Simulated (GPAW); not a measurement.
Computed results, one entry a study.

**TiPO4 (Cmcm): the P K absorption edge**

The structure is orthorhombic, space group Cmcm (No. 63). The conventional cell has a = 5.298 Å, b = 7.911 Å, c = 6.347 Å, α = 90.00°, β = 90.00°, γ = 90.00°. Ti has 6 O at 1.95 to 2.12 Å nearest. P has 4 O at 1.52 to 1.56 Å nearest. O has 1 P at 1.52 Å and 1 Ti at 1.95 Å nearest. Nearest to O lie 1 P at 1.56 Å and 2 Ti at 2.12 Å. Farther neighbours and most contacts between anions are not listed.

```
method                                          : X-ray absorption from dipole matrix elements to empty bands, plane-wave PAW LDA (and 1 further level or step)
program                                         : GPAW 26.7.0
settings of one run                             : absorber element P, edge K, core hole XCH, cutoff 500 eV, 5×5×4 k-mesh, smearing width 0.1 eV, charge keyword -1 e, hole distance 4.761 Å, k mesh spectrum 6×6×5, empty bands 92, core width tabulated 0.53 eV
cost                                            : 7 runs, 6 min in all on 4 MPI ranks of Intel Xeon Platinum 8488C (Sapphire Rapids), shared host (the runs of this entry)
notes                                           : The unit cell’s mesh shows no gap over 0.35 eV. That is right for a metallic compound; for a small-gap or correlated insulator it would be the fault of the functional or of the assumed magnetic order, and the hole would be screened too well. The holes are only 4.8 Å apart, so the shape is probably not converged with cell size; no larger cell was run here. The mesh is coarse (0.24 Å⁻¹ between points), so small maxima may be mesh ripples. The structure is a published determination, not relaxed.
absorber and edge                               : P K, atom 3 of the ground-state input (counted from 1)
surroundings                                    : 2 O at 1.52 Å and 2 O at 1.56 Å (tetrahedral, site symmetry m2m)
highest intensity below 16 eV                   : 3.6 eV above the zero, height 4.96
photon energy of the zero, with the added terms : 2136.9 eV (raw 2152.7 eV; LDA puts this hole about 8 eV below PBE, itself good to a few eV)
```

The P K edge of atom 3, with 2 O at 1.52 Å and 2 O at 1.56 Å (tetrahedral, site symmetry m2m), has its highest intensity of the first 16 eV at 3.6 eV above the zero, near 2140 eV in photon energy (LDA puts this hole about 8 eV below PBE, itself good to a few eV), 5.0 times the mean level of the first 20 eV (Gaussian full width 0.9 eV up to 4 eV, rising linearly to 3.5 eV at 25 eV). Changing the core hole from full to half alters the shape by 109 % r.m.s., so the choice matters here.

[Logs are printed without paths, hosts, clocks, repeated set-up lines and the standing remarks that a program may print on its own settings, such as how far it seeks lower states.]

[Hosts, paths, dates, database ids (printed as entryN), source tags and the programs' standing remarks are cut or masked in the printed files.]

[Lists of maxima count a maximum above −3 eV only where it reaches 4 % of the highest in the window and stands out from its surroundings by 2 % of it (1.5 % where it reaches 55 %); shoulders and weaker maxima are passed over, and of the rest the first, up to two pre-edge ones and the few strongest are named.]
